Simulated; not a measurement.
**A ladder of settings on C2/c (COD entry) CaAlF5, displaced supercell (56 atoms)**

The cell holds 56 atoms: 8 Ca, 8 Al and 40 F. Cell: a = 8.712 Å, b = 12.634 Å, c = 7.349 Å, α = 90.0°, β = 115.0°, γ = 90.0°. It derives from CaAlF5 (C2/c, COD entry), repeated 1×2×1. C2/c (COD entry) CaAlF5 (cell 8.712, 6.317, 7.349, 90, 115, 90), 1 x 2 x 1 conventional cells; every coordinate displaced by a Gaussian of 0.03 A.

- method: Kohn-Sham DFT, PBE, PAW (set soft_2), plane waves (and 3 further levels or steps)
- program: unnamed code
- settings of one run: cutoff 420 eV, 1×1×2 k-mesh, fixed occupations
- cost: 5 runs, 21 min in all on 4 threads of AMD EPYC 7571, shared host (the runs of this entry)
- notes: At 56 atoms the run with support functions medium takes roughly 10 times the time of plane waves (whose run also made extra analyses, so the like-for-like ratio is larger), in 13 SCF cycles against 8.
- free energy per atom: -915.4442 eV/atom
- density: 2.937 g/cm³
- pressure: 4.74 GPa
- r.m.s. force component: 0.5873 eV/Å
- spacing of highest filled and lowest empty level: 7.048 eV
- wall time of the 5 DFT runs: 21 min

No finished run tests a higher cutoff or a denser k-mesh on its own, so convergence there is open. Of the numerical variants, support functions medium (0.16 %) stays within 1 % of the reference; cutoff 300 eV (6.3 %) lies over 1 %. Among the changes of functional, dispersion, potentials or spin set against this reference, functional HSE06 moves the forces most, by 141 meV/Å r.m.s. (24 %).

[Hosts, paths, dates, database ids (printed as entryN), source tags and the programs' standing remarks are cut or masked in the printed files.]
